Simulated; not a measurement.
# Be_Al (+1) in a 54-atom cell of AlN (F-43m), part 2 of 2

Aim: the structure, spin and electronic states of Be_Al in AlN (F-43m) with charge +1. The model is a cell of 54 host atoms with 1 Al taken out and 1 Be put in.

Plane-wave PAW DFT, r2SCAN; relaxation and single points of a defect supercell at fixed charge in a uniform background.

So far: The structure; Geometry, r2SCAN.

## (3) Single point on the relaxed structure

Level of this step: plane-wave PAW DFT, r2SCAN; single point of a charged defect supercell on the structure relaxed with r2SCAN; PAW set soft_1.

Defect states can disperse in a cell of this size, so the energy is taken again at a 2×2×2 shifted mesh, on the relaxed structure. This run also reports how far each state near the gap is spread, and the spin density at the nuclei.

The sampling is now a 2×2×2 shifted mesh.

qp1_M2.point/input.yaml

```yaml
crystal:
  checkpoint: "../qp1_M2.relax.run"
  host: checkpoint
total_charge: 1
basis:
  ecutwfc: 500
  xc_grid: 2
hamiltonian:
  xc: r2scan
  pseudopotentials: { kind: paw, paw: { folder: soft_1 } }
kpoints:
  mp_grid: { grid: [2, 2, 2], shift: [0.5, 0.5, 0.5] }
magnetization:
  spin_polarized: true
  initial_magnetization: 2
  spin_locking: { lock_magnetization: hard }
scf:
  occupations: { method: fermi_dirac, width: 0.01 }
  max_iter: 80
output:
  forces: true
  eigenvalues: true
  charged_corrections:
    epsilon: 4.64
    static_epsilon: 8.51
    defect_position: [0.333333, 0.666667, 0.666667]
  eigenstates: { localisation: true }
  populations: true
  efg: {}
  band_densities: [{ bands: [v1, v1] }, { bands: [c1, c1] }]
  write_density: true
  write_potential: true
  volumetric_format: npy
checkpoint:
  read: "../qp1_M2.relax.run"
  write: "../qp1_M2.point.run"
  compress: false
  write_wavefunctions: false
  write_every: 100000
```

The run is started by

```sh
$ dft run input.yaml --threads 4 --pin off --max-ram 7536MiB --backend cpu --events-out ev --progress --plain --runs-dir out
```

Numbers of over 12 decimals in the logs are rounded to 6 here.

Log:

```text
[...]
crystal.checkpoint: the structure is that of <dir>, a `relax` run, at its step 9: its result, under r2scan at a charge of 1 e; 54 atoms read, 0 with a starting moment; crystal.structure_sha256 for this input is
[...]
Crystal: 54 atoms, lattice volume = 563.102 Å³
Basis set: ecut = 500 eV, 14331 PW (Γ), exchange–correlation on 144×144×144 points (8 copies of the dense FFT grid, shifted against one another)
Bands: 162, of which v1, the nominal top of the filled ones, is band 107 counted from 1 (106 counted from 0)
Symmetry: 1 space group operations
[...]
k-points: 4 of 8 (time reversal used)
[...]
Stability of the state it starts from, as read at its close in the collinear treatment: not read, because the mixer in use, unlike msr1, does not test its closes by its own steps (another_mixer); its run was given moments
Starting moments: Σ|m| = 2 μB on 54 of 54 sites; this step starts from the density that it was given
[...]
SCF iter  11: F=-24623.801949 eV  HF=-24623.801949 eV  |F-HF|=2.40e-10  |Δ(HF+E_count)|=   4.12e-8  Δρ=2.00e-6 (↑1.73e-6 ↓2.00e-6)  dr2=6.25e-8  dr2_τ=8.23e-10  dr2_m=1.57e-9  M=2.000 μB ∫|m|=2.242 μB  ethr=4.67e-11  ⟨swp⟩=18.1  Hψ=9916  notcnv=0
SCF 1 converged in 11 iterations: F = -24623.801949 eV  dr2 = 6.25e-8
[...]
this state was not tested for a lower state beside it, because the mixer in use, unlike msr1, does not test its closes by its own steps (another_mixer; see scf.mixing.algorithm and scf.lower_state_search)
SCF converged after 11 iterations
Magnetization: 2.0000 μB (108.0000 up, 106.0000 down)
Absolute magnetization: 2.2457 μB (∫|ρ↑−ρ↓|, with the PAW one-centre terms)
[...]
Per-site moments (μB) at R_I (Å): [(3.806242060499088e-5, 0.779163), (0.021909, 0.778167), (0.000258123, 0.778167), [... 51 left out ...]
Free energy (F): -24623.801949 eV
[...]
Internal energy: -24623.797124 eV  (E = F + TS)
E sigma→0 (E₀):  -24623.799536 eV
Entropy (-TS):   -0.004825 eV (-0.089 meV/atom)
Fermi energy:    6.441467 (↑ 8.695226, ↓ 6.434458) eV
[...]
--- Forces (eV/Å), atoms counted from 1 ---
  atom   1  Al    -0.02469627     0.05367221    -0.02434580
  atom   2  N     -0.04036954    -0.07898432    -0.02778684
  [... 2 atoms left out ...]
  atom   5  Al     0.07297471     0.16852259    -0.12844673
  [... 11 atoms left out ...]
  atom  17  Al     0.19051568     0.11221840     0.03077031
  atom  18  N     -0.10691258     0.00396649     0.01479097
  [... 4 atoms left out ...]
  atom  23  Al     0.00989398     0.15033764    -0.14630637
  [... 5 atoms left out ...]
  atom  29  Al     0.10762913     0.19474343     0.02878684
  atom  30  N      0.01508024    -0.11354825     0.01764447
  [... 3 atoms left out ...]
  atom  34  N      0.01204983     0.01059017     0.00213831
  atom  35  Be    -0.01384976    -0.00396251    -0.16288121
  atom  36  N     -0.01256431    -0.01627101     0.20899353
  [... 10 atoms left out ...]
  atom  47  Al     0.16100699     0.07716290    -0.12950166
  [... 7 atoms left out ...]
  max |Σ_I F_I| component: 1.25e-2 eV/Å
--- PAW observables at the nuclei: V_zz in 10²¹ V/m², potentials from the cell's mean, atoms counted from 1 ---
  [... 8 lines on atoms farther from the defect left out ...]
  atom   5  Al V_zz =    +0.437699   η = 0.9992   by run symmetry: allowed
            electrostatic potential = -1230.599896 V   contact ρ = 10108.186259 e/Å³   contact ρ_s (e/Å³): all electrons -0.092959, valence -0.094057
  [... 22 lines on atoms farther from the defect left out ...]
  atom  17  Al V_zz =    +0.474151   η = 0.5787   by run symmetry: allowed
[...]
atom  18  N  V_zz =    -1.165559   η = 0.8618   by run symmetry: allowed
[...]
atom  23  Al V_zz =    +0.429415   η = 0.8517   by run symmetry: allowed
[...]
atom  29  Al V_zz =    +0.483170   η = 0.5604   by run symmetry: allowed
[...]
atom  30  N  V_zz =    -1.171998   η = 0.8763   by run symmetry: allowed
[...]
atom  34  N  V_zz =   +10.395458   η = 0.0306   by run symmetry: allowed
[...]
atom  35  Be V_zz =    +1.184940   η = 0.1603   by run symmetry: allowed
[...]
atom  36  N  V_zz =    -0.626177   η = 0.8145   by run symmetry: allowed
[...]
atom  47  Al V_zz =    +0.453732   η = 0.9275   by run symmetry: allowed
[...]
--- Charged-cell corrections in eV (Makov–Payne, q = +1.000 e, ε = 4.640 of the electrons, 8.510 with the ions) ---
[...]
E_corr1          = +0.542727  (monopole, q²α_M/2εL)
  F Makov-Payne    = n/a  (the rows are of the electrons' constant alone; dft place-levels tells what screens the charge)
[...]
--- Band table (eV; the first three rows and the last of 8) ---
[...]
[... further k-points left out ...]
--- Löwdin populations: 54 sites ---
  site symbol       q [e]    m [muB]
     0     Al      1.8761    -0.0056
     1      N      6.0299     0.0304
  [... 2 atoms left out ...]
     4     Al      1.8902    -0.0099
  [... 11 atoms left out ...]
    16     Al      1.8890    -0.0086
    17      N      6.1339     0.1270
  [... 4 atoms left out ...]
    22     Al      1.8911    -0.0088
  [... 5 atoms left out ...]
    28     Al      1.8890    -0.0086
    29      N      6.1335     0.1272
  [... 3 atoms left out ...]
    33      N      5.7621     0.8136
    34     Be      0.4257    -0.0087
    35      N      6.1477     0.1274
  [... 10 atoms left out ...]
    46     Al      1.8902    -0.0100
  [... 7 atoms left out ...]
  spilling = 0.008509 (of n_electrons = 214.000000)
--- Band densities, each state counted as filled ---
  window                                       electrons  max residual (eV)  cut levels
  bands: [v1, v1]                    1.000000 + 1.000000             7.5e-5           0
  bands: [c1, c1]                    1.000000 + 1.000000             1.6e-4           0
```

Wall time 2 min (4 threads of Arm Neoverse V1, shared host); peak memory 2.9 GiB; 7.6 min of CPU time.

Under r2SCAN at a 2×2×2 shifted mesh the largest force component on this structure is 0.21 eV/Å, so it isn't at rest in these settings.

States next to the filling edge at the first k-point, on the run's own zero (eigenstates.tsv). The participation number counts the atoms that a state is spread over, of 54; bands count from 0.

```tsv
spin	band	energy (eV)	occupation	participation	largest share on	share
down	100	6.158	1.00	24.5	N40	0.10
down	101	6.208	1.00	29.8	N20	0.06
down	102	6.270	1.00	26.9	N30	0.06
down	103	6.299	1.00	23.1	N36	0.11
down	104	6.348	1.00	28.6	N2	0.06
down	105	6.441	0.35	29.1	N40	0.05
down	106	6.614	0.00	19.8	N36	0.11
down	107	7.921	0.00	2.8	N34	0.59
down	108	11.642	0.00	48.1	Be35	0.04
down	109	11.758	0.00	49.0	Al9	0.03
down	110	11.762	0.00	49.0	Al9	0.03
up	102	6.116	1.00	27.8	N36	0.10
up	103	6.158	1.00	27.8	N18	0.06
up	104	6.217	1.00	32.4	N18	0.05
up	105	6.220	1.00	29.2	N30	0.06
up	106	6.421	1.00	34.0	N34	0.04
up	107	6.436	1.00	30.3	N36	0.07
up	108	11.629	0.00	48.0	Be35	0.04
up	109	11.751	0.00	49.0	Al9	0.03
up	110	11.756	0.00	49.1	Al9	0.03
up	111	11.882	0.00	53.3	N38	0.02
up	112	12.429	0.00	50.1	Be35	0.04
```

Valence electrons by atom (Löwdin), nearest atoms first, with the excess over far atoms of the same element, which can also hold differences between inequivalent host sites (the log counts sites from 0):

```tsv
atom	distance from the centre (Å)	electrons	excess
Be35	0.35	0.426	-
N36	1.81	6.148	0.124
N18	1.82	6.134	0.110
N30	1.82	6.133	0.109
N34	2.15	5.762	-0.262
Al5	3.06	1.890	0.014
Al17	3.06	1.889	0.012
Al29	3.06	1.889	0.012
```

The largest moments in the atoms' spheres: N34 0.54, N30 0.09, N18 0.09, N36 0.09, N20 0.06, N50 0.06 μB.

Contact couplings A = (2/3) μ0 ge μB gN μN ρs / (2S h), for each element's most abundant magnetic isotope:

```tsv
atom	isotope	distance from the centre (Å)	contact spin density (e/Å³)	A (MHz)
Al21	27Al	3.14	-0.198	-17.1
Al51	27Al	3.14	-0.198	-17.1
N34	14N	2.15	0.701	16.8
Al33	27Al	3.15	-0.191	-16.5
Al5	27Al	3.06	-0.0930	-8.0
Al47	27Al	3.06	-0.0929	-8.0
Al23	27Al	3.07	-0.0894	-7.7
Al53	27Al	3.07	-0.0894	-7.7
Al11	27Al	5.35	-0.0789	-6.8
Al29	27Al	3.06	-0.0738	-6.4
```

Spin density in the ac plane at fractional y = 0.667, through the centre, with atoms of Al and Be within 0.45 Å of it.

Values in units of 1e-2 e/Å³, 13 rows by 16 columns, each cell a mean:
```
 0.1  0.0  0.0  0.0  0.0  0.0  0.1  0.2  0.1  0.0  0.0  0.0  0.0  0.1  0.2  0.1
 0.6  0.6  0.1 -0.1 -0.1  0.1  0.7  0.6  0.1  0.0  0.0  0.2  0.2  0.0  0.0  0.1
 0.4  2.0  2.3  0.6  0.1  0.1  1.4  3.4  1.1  0.0  0.0  0.3  0.9  0.5  0.0  0.0
 0.0  0.7  3.0  1.7  0.2  0.0  0.5  2.8  2.0  0.4  0.0  0.0  0.3  0.7  0.3  0.0
 0.0  0.0  0.3  0.2 -0.2  0.0 -0.2 -0.1  0.3  0.1  0.0  0.0  0.0  0.1  0.1  0.0
 0.1  0.1  0.0 -0.1  0.2  1.6  2.8  1.2  0.1 -0.1  0.0  0.2  0.1  0.0  0.0  0.0
 0.2  0.7  0.3  0.0  0.2  2.4  9.4  8.8  1.8  0.1  0.0  0.4  0.6  0.2  0.0  0.0
 0.0  0.3  0.5  0.1  0.0 -0.1  2.1  5.2  0.9 -0.4 -0.1  0.0  0.4  0.5  0.1  0.0
 0.0  0.0  0.0  0.1  0.0 -0.1 -0.4  0.4  0.8 -0.1 -0.1  0.0  0.0  0.1  0.1  0.0
 0.1  0.0  0.0  0.0  0.0  0.1  0.0  0.1  0.6  0.2 -0.2  0.1  0.1  0.0  0.0  0.0
 0.2  0.4  0.1  0.0  0.0  0.2  0.8  0.5 -0.1 -0.2 -0.1  0.7  0.8  0.1  0.0  0.0
 0.1  0.5  0.6  0.2  0.0  0.0  0.4  1.0  0.4  0.0  0.0  0.3  1.0  0.8  0.2  0.0
 0.0  0.0  0.3  0.2  0.0  0.0  0.3  0.6  0.3  0.0  0.0  0.0  0.2  0.9  0.6  0.1
```
Columns run along a (9.3 Å), rows up along c (9.3 Å). Atoms in or near the plane, at fractional coordinates: Al at (0.00, 0.00), Al at (0.00, 0.33), Al at (0.00, 0.67), Al at (0.33, 0.00), Al at (0.33, 0.33), Be at (0.32, 0.71), Al at (0.67, 0.00), Al at (0.68, 0.33), Al at (0.67, 0.67).

Valence density in the ac plane at fractional y = 0.667, through the centre, with atoms of Al and Be within 0.45 Å of it. It is the smooth field of the valence electrons, not physical close to the nuclei.

Values in e/Å³, 13 rows by 16 columns, each cell a mean:
```
0.1 0.1 0.2 0.1 0.1 0.1 0.1 0.2 0.2 0.1 0.1 0.1 0.2 0.2 0.1 0.1
0.4 0.5 0.3 0.1 0.1 0.4 0.5 0.3 0.1 0.1 0.2 0.5 0.4 0.2 0.1 0.1
0.5 1.2 1.0 0.4 0.2 0.4 1.1 1.1 0.4 0.2 0.2 0.7 1.2 0.6 0.2 0.2
0.2 0.7 0.9 0.6 0.2 0.2 0.6 1.0 0.6 0.2 0.1 0.4 0.8 0.8 0.4 0.1
0.1 0.2 0.2 0.2 0.2 0.1 0.2 0.2 0.2 0.2 0.1 0.1 0.2 0.2 0.2 0.1
0.3 0.3 0.2 0.1 0.1 0.1 0.1 0.1 0.1 0.1 0.2 0.3 0.3 0.1 0.1 0.1
0.5 1.0 0.6 0.2 0.1 0.2 0.3 0.3 0.2 0.1 0.2 0.7 1.0 0.5 0.1 0.2
0.3 0.9 1.0 0.5 0.2 0.2 0.6 0.9 0.6 0.2 0.2 0.5 1.1 0.9 0.4 0.1
0.1 0.3 0.4 0.3 0.1 0.1 0.2 0.5 0.5 0.3 0.1 0.1 0.3 0.4 0.3 0.1
0.2 0.2 0.1 0.1 0.1 0.2 0.2 0.2 0.1 0.1 0.2 0.2 0.2 0.1 0.1 0.1
0.5 0.8 0.4 0.1 0.1 0.3 0.7 0.5 0.2 0.1 0.2 0.6 0.7 0.3 0.1 0.2
0.4 1.1 1.1 0.4 0.2 0.3 0.9 1.2 0.6 0.2 0.2 0.6 1.2 0.8 0.3 0.2
0.1 0.4 0.6 0.4 0.1 0.1 0.3 0.6 0.5 0.2 0.1 0.2 0.5 0.6 0.4 0.1
```
Columns run along a (9.3 Å), rows up along c (9.3 Å). Atoms in or near the plane, at fractional coordinates: Al at (0.00, 0.00), Al at (0.00, 0.33), Al at (0.00, 0.67), Al at (0.33, 0.00), Al at (0.33, 0.33), Be at (0.32, 0.71), Al at (0.67, 0.00), Al at (0.68, 0.33), Al at (0.67, 0.67).

Electrostatic potential energy in the ac plane at fractional y = 0.667, through the centre, with atoms of Al and Be within 0.45 Å of it. With pseudopotentials it is smooth inside the atoms' cores, unlike the true potential.

Ten even steps from '_' (-8 eV) to '@' (16 eV), each cell a mean:
```
%%**..--****--..**%%--..++****::::##%%::::****++..--
....__--******--........==**##++::..::__..++****++..
==::--++**##****++--::--++**####**==::::==**####****
**++==++************==++**##**********++++**##******
**++....++**==--==++::__==**++==++****::..++**++==++
::==::__::++..____::--__..++==..__::==--__::++--____
--..======++::______--====++--__====..--====++::..==
@@==..++####++..____..**##**==..##@@**..==****--..%%
%%**..--**####==..__::++####**::::####..::**##++..--
....__--**######**++++**######++::..::__::++##**++::
==::--++**######################**==::::==**####**++
**++==****####################********==++**##******
**++..::****++++++********##**++++**++::..++**++==++
::==::__==++::....==++--==++==..__::==--__::++--__..
--..====++==__::==..--====++==__--==::--====++::..++
@@==::++**++..==@@##..--++**++..++@@##..==****--..%%
%%++__--****--..**@@--..++****--..##%%::..++**++..--
....__--****++--..::....++**##**::..::....++****==..
==::--++**##****==::::--++**####**==::::--++**##**++
**++++**####********++++**##**********++++**********
**==..::****++==++**==..==****++++****--::++**++==++
::==::__==++..__..--==....++==..__::==--__::++--____
--..====++==__--==::::====++--__----..--====++::..==
@@==..++**++..==@@%%..--****==__**@@**..==****--..%%
```
Columns run along a (9.3 Å; values clipped at the 3rd and 97th percentile), rows up along c (9.3 Å). Atoms in or near the plane, at fractional coordinates: Al at (0.00, 0.00), Al at (0.00, 0.33), Al at (0.00, 0.67), Al at (0.33, 0.00), Al at (0.33, 0.33), Be at (0.32, 0.71), Al at (0.67, 0.00), Al at (0.68, 0.33), Al at (0.67, 0.67).

From the caveats of place-levels on the r2SCAN run of this state at a 2×2×2 shifted mesh, each cut to its opening words:

- charge +1 (2 μB): it parts from the run at its places by a charge that spreads by about 3 Å along one vector (1.3 Å or more is wide), by its potential at epsilon 4.64, taken for [...]
- charge +1 (2 μB): a band-filling correction moves a carrier to the host's band edge, which changes its energy by -0.185 eV
- charge +1 (2 μB): the host's ions (past the first shell or, of a walk that freed a part, those that it held) aren't shown at rest: they stand up to 0.058 Å off their sites, 0.14 [...]
- charge +1 (2 μB): its moments are held at its close (magnetization.spin_locking), by a field of 0.001 eV a Bohr magneton, and its energy and levels are of the state that this [...]
- charge +1 (2 μB): flagged: stability check not made

## (4) Summary of results

```
charge                                                                 : +1
total moment                                                           : 2.00 μB, locked in the input
energy gained in the first finished relaxation of this state as set up : 1.70 eV, from the randomly displaced start
largest displacement from the ideal sites                              : 0.36 Å
neighbours of Be35                                                     : N 1.70, N 1.74, N 1.74, N 2.50, Al 2.78, Al 2.80, Al 2.80 Å
move of Be35 off its site                                              : 0.36 Å
states at the filling edge                                             : filled in part
largest moment in an atom's sphere                                     : 0.54 μB on N34
```

What this shows: At charge +1 the cell relaxes by 1.70 eV from its start (a figure that depends in part on that start) in its first finished relaxation; after the last one (r2SCAN) atoms stand up to 0.36 Å from the ideal sites. place-levels (r2SCAN) holds charge +1 at 2 μB (lowest) and 0 μB (0.19 eV over the lowest), and puts (+1/0) at -0.02 eV (with band filling) above the valence top, with a gap of 3.92 eV. The energy fell by 1.704 eV from the randomly displaced start; against the sites as typed, Be35 ends farthest off, by 0.36 Å, once the mean shift is taken out. Against a neutral run at the same places, place-levels reads the difference in charge as wide (3.00 Å where it is widest against the cell, wide from 1.31 Å); the carrier so read can be that of either run. Under r2SCAN at a 2×2×2 shifted mesh, some levels at the filling edge are filled in part, under a smearing of 0.01 eV. Under r2SCAN at a 2×2×2 shifted mesh, the place-levels run that reads this state adds a band-filling term of -0.18 eV, which it does where it finds carriers beyond a band edge of the host. What this leaves open: r2SCAN makes the gap too small and tends to spread out bound carriers; force components of up to 0.21 eV/Å remain in a run at the final settings.

[Logs are printed without paths, hosts, clocks, repeated set-up lines and the standing remarks that a program may print on its own settings, such as how far it seeks lower states.]

[Hosts, paths, dates, database ids (printed as entryN), source tags and the programs' standing remarks are cut or masked in the printed files.]

[A defect's name tells the site on which it was built; relaxed atoms can leave that site.]

[For some hosts the program warned that the k-mesh of the response run may be too coarse for force constants and the static dielectric constant; such warnings are not shown here.]
